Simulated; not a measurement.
# Phonon-limited resistivity of HfTe2 (P-3m1), part 2 of 6

Question: is the lattice of HfTe2 (P-3m1) stable, and if so, what are its coupling constant and resistivity?

DFT PBEsol, scalar-relativistic, plane waves, PAW; PAW set soft_1.

So far. Step 2 (Relaxation): The largest force is now 5.3e-4 eV/Å and the largest stress component 0.011 GPa.

**3. Relaxing cell and atoms**

The cell moved far, so the relaxation is started again from the new cell to confirm it.

input.yaml

```yaml
crystal:
  lattice:
    - [3.8803279044, 0.0, 0.0]
    - [-1.9401639522, 3.3604625402, 0.0]
    - [0.0, 0.0, 6.5888887882]
  atoms:
    - { symbol: Hf, position: [0.0, 0.0, 0.0] }
    - { symbol: Te, position: [0.3333333333, 0.6666666667, 0.2699963708] }
    - { symbol: Te, position: [0.6666666667, 0.3333333333, 0.7300036292] }
kpoints:
  mp_grid: { grid: [9, 9, 6] }
hamiltonian:
  xc: pbesol
  pseudopotentials: { kind: paw, paw: { folder: soft_1 }, xc_functional: pbe }
scf:
  occupations: { method: gaussian, width: 0.1 }
output:
  forces: true
  stress: true
  eigenvalues: true
  write_density: true
  write_potential: true
  elf: true
  volumetric_format: npy
relax:
  adjacent_minimum: "off"
  f_tol: 0.005
  max_steps: 80
  cell: { stress_tol: 0.05 }
```

Run with:

```bash
dft run input.yaml --threads 4 --pin off --max-ram 12288MiB --backend cpu --events-out ev --progress --plain --runs-dir out
```

Numbers of over 12 decimals in the logs are rounded to 6 here.

The program printed:

```text
[the first part of the log is left out]
  E_paw        = -16765.347191  (= ΣΔE_a)
  E_vpaw       = -857.259713  (= ΣTr[D̂ρ^β])
  E_aug_tail   = 0.000270  (compensation charges beyond the density's cutoff)
  E_ewald      = -7177.950024
  E_core_change = 2.000679  (= ΣΔE_core)
  E_smearing   = -0.005733  (= −TS)
  E_closure    = -0.000000  (closes the sum)
  Σ components = -29404.442482   (vs F -29404.442482, Δ=0.00e0)
--- Forces (eV/Å), atoms counted from 1 ---
  atom   1  Hf    -0.00000000     0.00000000     0.00000000
  atom   2  Te    -0.00000000    -0.00000000     0.00206259
  atom   3  Te    -0.00000000     0.00000000    -0.00206259
  max |Σ_I F_I| component: 9.25e-18 eV/Å
--- Stress (GPa, compression-positive) ---
       -0.005487      -0.000000       0.000000
       -0.000000      -0.005487      -0.000000
        0.000000      -0.000000      -0.005346
  P = ⅓ Tr σ = -0.0054 GPa (-0.054 kbar)
--- Band table (eV; the first three rows and the last of 62) ---
[...]
--- Relaxed structure (2 steps of the walk, 2 accepted, 1 SCFs on fresh bases) ---
[...]
cell:  # Å, volume = 86.1297 Å³
    - [3.878300, 0.0, 0]
    - [-1.939150, 3.358707, 0]
    - [0, 0, 6.612099]
  atoms:
    - { symbol: Hf, position: [0, 0, 0] }
    - { symbol: Te, position: [0.333333, 0.666667, 0.269365] }
    - { symbol: Te, position: [0.666667, 0.333333, 0.730635] }
```

The job ended after 8.5 s (4 threads of Arm Neoverse V2, shared host; peak memory 0.5 GiB; 32 s of CPU time).

The steps of the relaxation:

```
step  energy less that of the first step (eV)  largest force component (eV/Å)  pressure (GPa)  volume (Å³)
   1                                   0.0000                          0.0027            0.04        85.92
   2                                  -0.0001                          0.0021           -0.01        86.13
   3                                  -0.0001                          0.0021           -0.01        86.13
```

The log counts 1 steps on a newly chosen plane-wave basis, not all of them marked here; energy and pressure can jump at such steps.

```
conventional cell, symmetrised  before  after  change
                         a (Å)   3.880  3.878  -0.1 %
                         b (Å)   3.880  3.878  -0.1 %
                         c (Å)   6.589  6.612  +0.4 %
              volume (Å³/atom)   28.64  28.71  +0.2 %
```

Final coordinates:

```xyz
3
Lattice="3.8783 0.0000 0.0000 -1.9392 3.3587 0.0000 0.0000 0.0000 6.6121" Properties=species:S:1:pos:R:3 pbc="T T T"
Hf    0.0000    0.0000    0.0000
Te    0.0000    2.2391    1.7811
Te    1.9392    1.1196    4.8310
```

Numbers from this step:

```
pressure        : -0.005440 GPa
volume per atom : 28.71 Å³/atom
```

Electrostatic potential energy in the ac plane at fractional y = 0.333, with atoms of Te within 0.2 Å of it. With pseudopotentials it is smooth inside the atoms' cores, unlike the true potential.

Values in eV, 23 rows by 14 columns, each cell a mean:
```
  7   4   3   4   6   9  11  12  12  12  12  12  12  10
  8   7   6   6   8  10  11  10   9   9   9  10  11  10
 10  10   9  10  10  10   8   2  -5  -9  -7  -1   7  10
 11  12  12  12  11   9   3 -13 -20 -20 -20 -17  -3   7
 11  13  13  13  12   6  -8 -19  -6   6   1 -16 -15   2
 10  13  14  14  12   4 -14 -15   9  15  15  -6 -18  -2
 11  14  15  14  12   5 -13 -16   6  15  13  -8 -18  -1
 12  14  15  15  13   8  -5 -20 -12  -1  -7 -19 -12   4
 13  15  15  15  14  11   6  -8 -17 -18 -18 -12   1   9
 14  15  15  15  15  13  11   7   2  -2   0   5  10  13
 15  15  15  15  15  15  14  12  11  10  11  12  13  14
 15  15  15  15  15  15  15  15  14  14  14  14  15  15
 14  14  14  14  14  15  15  15  15  15  15  15  15  15
 13  12  12  12  13  14  15  15  15  15  15  15  15  14
 11  10   9   9  11  13  14  15  15  15  15  15  14  13
 10   7   5   6   8  11  13  15  15  15  15  15  14  12
  9   6   3   4   8  11  13  15  15  15  15  15  14  12
  9   7   5   6   8  11  13  15  15  15  15  15  14  12
 10   8   7   7   9  12  13  15  15  15  15  15  14  12
 10   9   8   8  10  11  13  14  15  15  15  15  13  12
  9   7   6   7   9  11  12  14  15  15  15  14  13  11
  7   5   4   4   7   9  12  13  14  15  14  14  12  10
  6   3   2   3   6   9  11  13  14  14  14  13  12  10
```
Columns run along a (3.9 Å; values clipped at the 3rd and 97th percentile), rows up along c (6.6 Å). Atoms in or near the plane, at fractional coordinates: Te at (0.67, 0.73).

Valence density in the ac plane at fractional y = 0.333, with atoms of Te within 0.2 Å of it. It is the smooth field of the valence electrons, not physical close to the nuclei.

Ten steps, logarithmic in the rise over the least value, from '_' (0 e/Å³) to '@' (16 e/Å³), each cell a mean:
```
............................
..............::::::::::....
............::::--------::::
..........::::--++++++==--::
....__....::--++##%%%%**==::
....____..::--##@@@@@@##==--
..______..::--**%%@@@@##==::
..______..::--++##%%##**--::
__________..::--==++==--::..
____________..::::--::::....
______________..........____
____________________________
____________________________
__........__________________
....::......________________
..::::::::....____________..
::::::::::....____________..
::::::::::....____________..
::::::::::....____________..
..::::::......____________..
..::::::....______________..
..::::::....______________..
..::::::......____________..
```
Columns run along a (3.9 Å), rows up along c (6.6 Å). Atoms in or near the plane, at fractional coordinates: Te at (0.67, 0.73).

ELF in the ac plane at fractional y = 0.333, with atoms of Te within 0.2 Å of it. It is the smooth field of the valence electrons, not physical close to the nuclei.

Ten even steps from '0' (0.03) to '9' (0.70), each cell a mean:
```
11111246777652
21001478888875
52114797656788
74236986433579
85347973101368
85347862000157
85237863000258
73126875212478
62014898656789
31002699999997
10001258999863
11221113565421
35664210111001
78987520000013
89998741000025
99888752000147
99888862000147
99999862100257
99999862100247
67777642101135
34444332111123
12221112222211
11111123444321
```
Columns run along a (3.9 Å), rows up along c (6.6 Å). Atoms in or near the plane, at fractional coordinates: Te at (0.67, 0.73).

The largest force is now 0.0021 eV/Å and the largest stress component 0.0055 GPa.

**4. Relaxing tightly for phonons**

Phonons are second derivatives about the minimum, so the remaining forces must be small: the thresholds are tightened.

input.yaml, the sections that differ from step 3:

```yaml
crystal:
  lattice:
    - [3.878300291, 0.0, 0.0]
    - [-1.9391501455, 3.3587065755, 0.0]
    - [0.0, 0.0, 6.612099038]
  atoms:
    - { symbol: Hf, position: [0.0, 0.0, 0.0] }
    - { symbol: Te, position: [0.3333333333, 0.6666666667, 0.2693646659] }
    - { symbol: Te, position: [0.6666666667, 0.3333333333, 0.7306353341] }
kpoints:
  mp_grid: { grid: [9, 9, 4] }
scf:
  occupations: { method: methfessel_paxton, width: 0.2 }
relax:
  adjacent_minimum: "off"
  f_tol: 0.001
  max_steps: 60
  cell: { stress_tol: 0.01 }
# hamiltonian, output: as in step 3
```

The program printed:

```text
[the first part of the log is left out]
  E_paw        = -16765.336061  (= ΣΔE_a)
  E_vpaw       = -857.238236  (= ΣTr[D̂ρ^β])
  E_aug_tail   = 0.000272  (compensation charges beyond the density's cutoff)
  E_ewald      = -7198.420071
  E_core_change = 2.000679  (= ΣΔE_core)
  E_smearing   = -0.002196  (= −TS)
  E_closure    = -0.000000  (closes the sum)
  Σ components = -29404.441283   (vs F -29404.441283, Δ=0.00e0)
--- Forces (eV/Å), atoms counted from 1 ---
  atom   1  Hf     0.00000000    -0.00000000     0.00000000
  atom   2  Te     0.00000000    -0.00000000     0.00003020
  atom   3  Te     0.00000000     0.00000000    -0.00003020
  max |Σ_I F_I| component: 2.10e-30 eV/Å
--- Stress (GPa, compression-positive) ---
        0.003912       0.000000       0.000000
        0.000000       0.003912      -0.000000
        0.000000       0.000000       0.002256
  P = ⅓ Tr σ = 0.0034 GPa (0.034 kbar)
--- Band table (eV; the first three rows and the last of 43) ---
[...]
--- Relaxed structure (4 steps of the walk, 3 accepted, 1 SCFs on fresh bases) ---
[...]
cell:  # Å, volume = 85.8768 Å³
    - [3.879880, 0.0, -1.4383449894719608e-18]
    - [-1.939940, 3.360074, 7.19172494735982e-19]
    - [-2.452228761987492e-18, 0, 6.587319]
  atoms:
    - { symbol: Hf, position: [0, 0, 0.0] }
    - { symbol: Te, position: [0.333333, 0.666667, 0.270093] }
    - { symbol: Te, position: [0.666667, 0.333333, 0.729907] }
```

The job ended after 9.7 s (4 threads; peak memory 0.49 GiB; 37 s of CPU time).

Step by step:

```
step  energy less that of the first step (eV)  largest force component (eV/Å)  pressure (GPa)  volume (Å³)
   1                                   0.0000                          0.0003           -0.05        86.13
   2                                  -0.0002                          0.0107           -0.02        85.81
   3                                  -0.0002                          0.0210            0.07        85.91
   4                                  -0.0002                          0.0000            0.00        85.88
   5                                  -0.0002                          0.0000            0.00        85.88
```

The log counts 1 steps on a newly chosen plane-wave basis, not all of them marked here; energy and pressure can jump at such steps. Relaxation step 3 was tried and not accepted.

```
conventional cell, symmetrised  before  after  change
                         a (Å)   3.878  3.880  +0.0 %
                         b (Å)   3.878  3.880  +0.0 %
                         c (Å)   6.612  6.587  -0.4 %
              volume (Å³/atom)   28.71  28.63  -0.3 %
```

The relaxed structure:

```cif
data_structure
_symmetry_space_group_name_H-M 'P 1'
_symmetry_Int_Tables_number 1
_cell_length_a 3.8799
_cell_length_b 3.8799
_cell_length_c 6.5873
_cell_angle_alpha 90.000
_cell_angle_beta 90.000
_cell_angle_gamma 120.000
_cell_volume 85.88
loop_
_atom_site_label
_atom_site_type_symbol
_atom_site_fract_x
_atom_site_fract_y
_atom_site_fract_z
_atom_site_occupancy
Hf1 Hf 0.00000 0.00000 0.00000 1
Te2 Te 0.33333 0.66667 0.27009 1
Te3 Te 0.66667 0.33333 0.72991 1
```

This step gave:

```yaml
pressure: 0.003360 GPa
volume_per_atom: 28.63 Å³/atom
```

Valence density in the ac plane at fractional y = 0.333, with atoms of Te within 0.2 Å of it. It is the smooth field of the valence electrons, not physical close to the nuclei.

Ten steps, logarithmic in the rise over the least value, from '_' (0 e/Å³) to '@' (16 e/Å³), each cell a mean:
```
............................
..............::::::::::....
............::::--------::::
..........::::==++**++==--::
....__....::--++##%%%%**==::
....____..::--##@@@@@@##==--
..______..::--**%%@@@@##==--
..______..::--++##%%##**--::
__________..::--==++++==::..
____________..::::--::::....
______________............__
____________________________
____________________________
__........__________________
....::......________________
..::::::::..______________..
::::::::::....____________..
::::::::::....____________..
::::::::::....____________..
..::::::......____________..
..::::::....______________..
..::::::....______________..
..::::::......____________..
```
Columns run along a (3.9 Å), rows up along c (6.6 Å). Atoms in or near the plane, at fractional coordinates: Te at (0.67, 0.73).

Electrostatic potential energy in the ac plane at fractional y = 0.333, with atoms of Te within 0.2 Å of it. With pseudopotentials it is smooth inside the atoms' cores, unlike the true potential.

Values in eV, 23 rows by 14 columns, each cell a mean:
```
  7   4   3   4   6   9  11  12  13  12  12  12  12  10
  9   7   6   6   8  10  11  10   9   8   9  10  11  10
 10  10   9  10  10  10   8   2  -5  -9  -7   0   7  10
 11  12  12  12  11   9   2 -14 -20 -19 -20 -16  -3   7
 11  13  13  13  12   6  -8 -19  -7   7   0 -17 -14   2
 10  13  14  14  12   4 -14 -15   9  16  16  -5 -18  -2
 11  14  15  14  12   5 -13 -16   8  15  14  -7 -18  -1
 12  14  15  15  13   8  -4 -19 -13  -3  -8 -19 -12   4
 13  15  15  15  14  11   5  -9 -18 -20 -19 -13   1   9
 15  15  15  15  15  13  11   7   2  -1   0   5  10  13
 15  15  15  15  15  15  14  12  11  10  11  12  13  14
 15  15  15  15  15  15  15  14  14  14  14  14  15  15
 14  14  14  14  14  15  15  15  15  15  15  15  15  15
 13  12  12  12  13  14  15  15  15  16  15  15  15  14
 11  10   9   9  11  13  14  15  15  16  15  15  14  13
 10   7   5   6   9  11  13  15  15  16  15  15  14  13
  9   6   3   4   8  11  13  15  15  15  15  15  14  12
  9   7   5   6   8  11  13  15  15  15  15  15  14  12
 10   8   7   8   9  12  13  15  15  15  15  15  14  12
 10   9   8   8  10  12  13  14  15  15  15  15  14  12
  9   7   6   7   9  11  12  14  15  15  15  14  13  11
  7   5   4   4   7  10  12  13  14  15  14  14  12  10
  6   3   2   3   6   9  11  13  14  14  14  13  12  10
```
Columns run along a (3.9 Å; values clipped at the 3rd and 97th percentile), rows up along c (6.6 Å). Atoms in or near the plane, at fractional coordinates: Te at (0.67, 0.73).

ELF in the ac plane at fractional y = 0.333, with atoms of Te within 0.2 Å of it. It is the smooth field of the valence electrons, not physical close to the nuclei.

Values, 23 rows by 14 columns, each cell a mean:
```
0.12 0.10 0.11 0.10 0.10 0.17 0.31 0.47 0.52 0.53 0.52 0.49 0.37 0.23
0.19 0.11 0.08 0.09 0.15 0.32 0.51 0.60 0.59 0.56 0.57 0.60 0.55 0.41
0.38 0.19 0.11 0.14 0.30 0.55 0.64 0.56 0.47 0.43 0.45 0.53 0.62 0.60
0.55 0.33 0.19 0.25 0.47 0.65 0.60 0.43 0.32 0.25 0.28 0.39 0.54 0.65
0.62 0.41 0.24 0.32 0.56 0.64 0.51 0.30 0.14 0.08 0.11 0.24 0.44 0.60
0.61 0.42 0.23 0.32 0.56 0.61 0.47 0.22 0.06 0.04 0.04 0.15 0.39 0.56
0.59 0.37 0.18 0.27 0.53 0.60 0.49 0.25 0.07 0.03 0.04 0.17 0.41 0.56
0.55 0.29 0.12 0.19 0.46 0.63 0.57 0.40 0.24 0.15 0.19 0.34 0.52 0.62
0.46 0.19 0.08 0.12 0.36 0.61 0.64 0.55 0.47 0.41 0.43 0.52 0.62 0.65
0.25 0.10 0.05 0.07 0.19 0.44 0.63 0.68 0.65 0.63 0.64 0.67 0.66 0.54
0.11 0.07 0.06 0.06 0.09 0.21 0.39 0.60 0.68 0.70 0.69 0.63 0.47 0.28
0.11 0.15 0.20 0.18 0.13 0.11 0.14 0.26 0.37 0.44 0.41 0.30 0.18 0.11
0.27 0.40 0.48 0.44 0.33 0.18 0.10 0.08 0.09 0.11 0.10 0.08 0.09 0.13
0.49 0.60 0.64 0.62 0.53 0.36 0.19 0.07 0.04 0.03 0.04 0.05 0.12 0.27
0.61 0.65 0.66 0.65 0.62 0.51 0.32 0.12 0.05 0.03 0.03 0.08 0.23 0.44
0.63 0.64 0.63 0.63 0.63 0.56 0.40 0.16 0.06 0.03 0.04 0.11 0.30 0.51
0.64 0.64 0.62 0.63 0.63 0.58 0.44 0.21 0.09 0.05 0.06 0.14 0.35 0.55
0.66 0.66 0.65 0.66 0.65 0.60 0.46 0.23 0.10 0.06 0.07 0.16 0.37 0.56
0.64 0.66 0.66 0.66 0.64 0.57 0.43 0.22 0.12 0.07 0.09 0.17 0.35 0.52
0.50 0.53 0.54 0.53 0.51 0.45 0.35 0.20 0.12 0.08 0.10 0.16 0.28 0.41
0.29 0.31 0.32 0.31 0.29 0.27 0.23 0.17 0.13 0.11 0.12 0.15 0.20 0.25
0.15 0.17 0.19 0.17 0.14 0.14 0.15 0.18 0.19 0.19 0.18 0.18 0.16 0.14
0.11 0.13 0.15 0.13 0.10 0.11 0.17 0.26 0.31 0.33 0.32 0.28 0.20 0.13
```
Columns run along a (3.9 Å), rows up along c (6.6 Å). Atoms in or near the plane, at fractional coordinates: Te at (0.67, 0.73).

The largest force is now 3.0e-5 eV/Å and the largest stress component 0.0039 GPa, small enough for phonons.

[end of part 2 of 6]

[Logs are printed without paths, hosts, clocks, repeated set-up lines and the standing remarks that a program may print on its own settings, such as how far it seeks lower states.]

[Hosts, paths, dates, database ids (printed as entryN), source tags and the programs' standing remarks are cut or masked in the printed files.]
